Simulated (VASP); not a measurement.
# Free energy of rocksalt TaN against Fermi-Dirac smearing: zero-width energy, density of states and an extrapolation to 0.2 eV

## Problem

Calculations on metals smear the occupation of the electron levels near the Fermi level, so that sums over a finite k mesh settle. The smearing changes the energy. With Fermi-Dirac occupations the change has a physical meaning, and from it one can recover both the energy without smearing and the density of states that governs the electronic heat capacity.

The metal here is tantalum nitride in the rocksalt structure, a superconductor at low temperature. Its free energy was computed in the local density approximation (LDA) at widths of 0.01, 0.05 and 0.1 eV, with the same cell, cutoff and 8×8×8 k mesh. Starting structures of one or more of the runs came from the Materials Project. The three free energies stand in the first table of the solution. All energies are per atom and, unless stated otherwise, are counted from F_ref.

| quantity | symbol | value | unit | origin |
| --- | --- | --- | --- | --- |
| withheld smearing width | σ^* | 0.2 | eV | setting of the series |
| reference taken off all free energies | F_ref | −12.04 | eV an atom | chosen round value |
| pressure of the cell, which is held fixed in all rows (context) | P | −14.6 | GPa | computed [1] |
| functional for which the PAW data sets were made (context) | PAW | PBE | – | setting of the runs |

[1] Computed: VASP 6.6.1, plane waves and PAW, Kohn-Sham DFT, LDA.

Constants: N_A = 6.0221×10²³ 1/mol; k_B = 1.3806×10⁻²³ J/K; k_B = 8.6173×10⁻⁵ eV/K.

1. Show how the free energy depends on the width σ when the density of states is smooth near the Fermi level.
2. Find the energy at zero width from the three free energies.
3. Find the density of states at the Fermi level and the bare Sommerfeld coefficient, and test whether one density of states describes all three rows.
4. Predict the free energy at the withheld width of 0.2 eV, with its uncertainty, and judge it against the full calculation.

## Solution

### Smearing as an electronic temperature

A Fermi-Dirac width σ is an electronic temperature, k_BT = σ. The quantity that the self-consistent calculation minimises is the free energy

F = E − TS.

Let g be the density of states of both spins at the Fermi level. If it varies little over the few σ in which occupations are partial, the leading Sommerfeld term of the entropy is

S = (π²/3) g k_B σ.

Because F is stationary with respect to the occupations and the electron density, dF/dT = −S. Integration from zero temperature gives

F = E₀ − (π²/6) g σ²

E = F + TS = E₀ + (π²/6) g σ².

The mean (E + F)/2 is therefore free of the σ² term. With X = 100σ², σ in eV, F is a straight line in X with intercept E₀ and slope −(π²/6) g/100.

These coefficients hold for Fermi-Dirac smearing only. For Gaussian or Methfessel-Paxton smearing the σ² term differs or vanishes, and the width is no temperature.

### The line and the energy at zero width

In the table, u and w are X and F less their means.

Free energy an atom less the reference; u = X less its mean, w = F less its mean; the sums of the last two columns are S_xx and S_xy (computed: VASP 6.6.1, plane waves and PAW, Kohn-Sham DFT, LDA):

| σ (eV) | X | F (meV) | u | w | u² | u·w |
| --- | --- | --- | --- | --- | --- | --- |
| 0.01 | 0.01 | −4.62 | −0.410 | 3.237 | 0.16810 | −1.3272 |
| 0.05 | 0.25 | −6.29 | −0.170 | 1.567 | 0.02890 | −0.2664 |
| 0.1 | 1.00 | −12.66 | 0.580 | −4.803 | 0.33640 | −2.7857 |
| sum | 1.26 | −23.57 |  |  | 0.53340 | −4.3793 |
| mean | 0.420 | −7.857 |  |  |  |  |

The least-squares slope is

b = S_xy/S_xx = (−4.3793)/0.53340 = −8.210 meV per unit of X,

and the intercept is

E₀ = (−7.857) − (−8.210) × 0.420 = −4.409 meV.

The full energy is this value added to F_ref. Only differences between such energies, computed in the same way, have meaning.

Residuals of the line, F less (intercept + slope × X) (arithmetic):

| X | F | line | residual |
| --- | --- | --- | --- |
| 0.01 | −4.62 | −4.491 | −0.129 |
| 0.25 | −6.29 | −6.462 | 0.171 |
| 1.00 | −12.66 | −12.619 | −0.041 |

The scatter s is the root of the sum of squared residuals divided by n − 2 = 1, which gives s = 0.22 meV. With one degree of freedom, this single number has to stand for curvature and numerical noise together.

### Density of states and heat capacity

The slope in σ² is 100b, and 10⁻³ converts meV to eV:

g = −(6/π²) × (−8.210) × 10⁻³ × 100 = 0.499 states/eV an atom.

The bare Sommerfeld coefficient takes one k_B in eV/K and the other in J/K:

γ = (π²/3) g k_B² N_A

γ = 1.642 × (8.6173×10⁻⁵) × (1.3806×10⁻²³) × (6.0221×10²³) × 10³ = 1.18 mJ/(mol K²).

The mole is one of atoms; per mole of TaN the coefficient is twice as large.

The entropy term gives a separate reading of g in each row, g = 3TS/(π²σ²).

Density of states read row by row from the entropy term, g = 3TS/(π²σ²) with TS = 2[(E + F)/2 − F] (computed: VASP 6.6.1, plane waves and PAW, Kohn-Sham DFT, LDA):

| σ (eV) | TS (meV an atom) | g (states/eV) |
| --- | --- | --- |
| 0.01 | 0.27 | 0.83 |
| 0.05 | 3.59 | 0.44 |
| 0.1 | 17.71 | 0.54 |

The rounded TS of the first row returns 0.82 rather than 0.83. The three readings differ by far more than this, so one g does not describe them all. At 0.01 eV the mesh resolves single levels, and the row samples a discrete spectrum. The fit does not use this reading of g, but it does use the row's F. If the mesh error of F changes with the width, slope and intercept take up part of it, and with a single mesh the size of that part stays unknown.

The narrowest row also bounds E₀. On a fixed mesh, the zero-width energy cannot lie below F or above E at any width. At 0.01 eV, E exceeds F by TS = 0.27 meV, so E₀ lies at most 0.27 meV above F = −4.62 meV, and not below it. The fitted intercept, about 0.21 meV above this F, meets both bounds. They enclose the zero-width energy that belongs to the 8×8×8 mesh, and say nothing about how far a denser mesh would shift it.

### Extrapolation to 0.2 eV

The withheld width corresponds to

T* = 0.2000/(8.6173×10⁻⁵) = 2320 K,

and to X* = 100 × 0.2000² = 4.000. The line gives

F* = (−4.409) + (−8.210) × 4.000 = −37.25 meV.

This point lies far outside the fitted range, so an error of the slope is multiplied by the distance from the mean of X. The standard error of the prediction is

σ_pred = s √[1 + 1/n + (X* − X̄)²/S_xx]

σ_pred = 0.22 × √(1 + 1/3 + 24.03) = 1.1 meV.

The formula assumes independent random errors. Deviations caused by a fixed mesh are not random, so the result is a guide to size only.

### Comparison with the full calculation

| quantity | estimate | reference | unit | estimate less reference |
| --- | --- | --- | --- | --- |
| free energy at σ = 0.2 eV, less the reference | −37.25 | −37.93 (a) | meV | +0.68 |
| energy at zero width, against (E + F)/2 of the withheld run | −4.409 | −5.89 (a) | meV | +1.48 |

(a) Full calculation of the withheld width, by VASP 6.6.1, plane waves and PAW, Kohn-Sham DFT, LDA.

The predicted free energy is 0.68 meV too high, which is agreement within the standard error. The test concerns the Sommerfeld law, since both sides use the same functional and mesh.

The second comparison can be judged only within the present mesh. There E₀ is confined to the bounds derived from the first row; −5.89 meV falls below them, while the fitted intercept meets them. Which of the two values comes closer to the limit of a dense mesh remains open. A large σ averages over many levels and can make the mean of E and F less sensitive to the mesh, whereas the intercept inherits the mesh errors of the small widths. One may try to explain the gap between the two values by the next term of the expansion. If F contains an additional cσ⁴, then dF/dT = −S makes

(E + F)/2 = E₀ − cσ⁴.

The difference of 1.48 meV would then call for a positive c. The row at 0.1 eV contradicts this: there (E + F)/2 = F + TS/2 is about −3.8 meV, which lies above the intercept and would call for a negative c. No single σ⁴ term therefore describes both widths. The coarse mesh and the shape of the bands may both play a part. Rows on one mesh do not separate them, so this comparison cannot be used to correct the fitted slope or g.

### Where the law gives out

Further members of the series, neither fitted nor withheld (wider than the withheld row) (computed: VASP 6.6.1, plane waves and PAW, Kohn-Sham DFT, LDA):

| σ (eV) | F less the reference (meV) |
| --- | --- |
| 0.5 | −193.62 |

At 0.5 eV, where X = 25, the computed free energy lies above the continued line by a little under a tenth of the line's total drop. The partly filled levels now span a couple of eV, and the shape of the bands can no longer be replaced by one number.

### Use in a heat-capacity experiment

A low-temperature measurement gives a coefficient larger than the bare γ by a factor 1 + λ, where λ measures the coupling of electrons to lattice vibrations. Dividing the measured coefficient by γ yields λ. Since γ is proportional to g, an error of a tenth in g shifts λ by 0.1 to 0.2. That is tolerable for telling weak coupling from strong, but not for predicting a superconducting transition temperature, which depends very steeply on λ.

The fit and the entropies of the two wider fitted rows agree on g to about a tenth, for the cell and mesh as set. This agreement puts no limit on the mesh error, since all rows share the mesh. That cell is under tension in LDA, at −14.6 GPa, and stretching tends to narrow the bands and raise g. The lattice constant was set beforehand and not optimised in LDA, so the tension shows only that it is larger than LDA would choose. LDA's usual habit of making lattices too small can account for part of this, but the chosen lattice constant may also exceed that of a real sample, and the pressure alone does not tell the two apart. For use with a measurement, g should be recomputed at the measured lattice constant on a finer mesh, and the sample's composition should be known, because rocksalt TaN often contains many vacancies.

Measured cost of this study's runs, whether or not they are used above (VASP, SCF, LDA, TaN, 2 atoms, k-mesh 8×8×8, cutoff 520 eV): 5 runs, 2.6 to 3.2 s each, on 2 MPI ranks of AMD EPYC 9R45 (Zen 5), shared host.
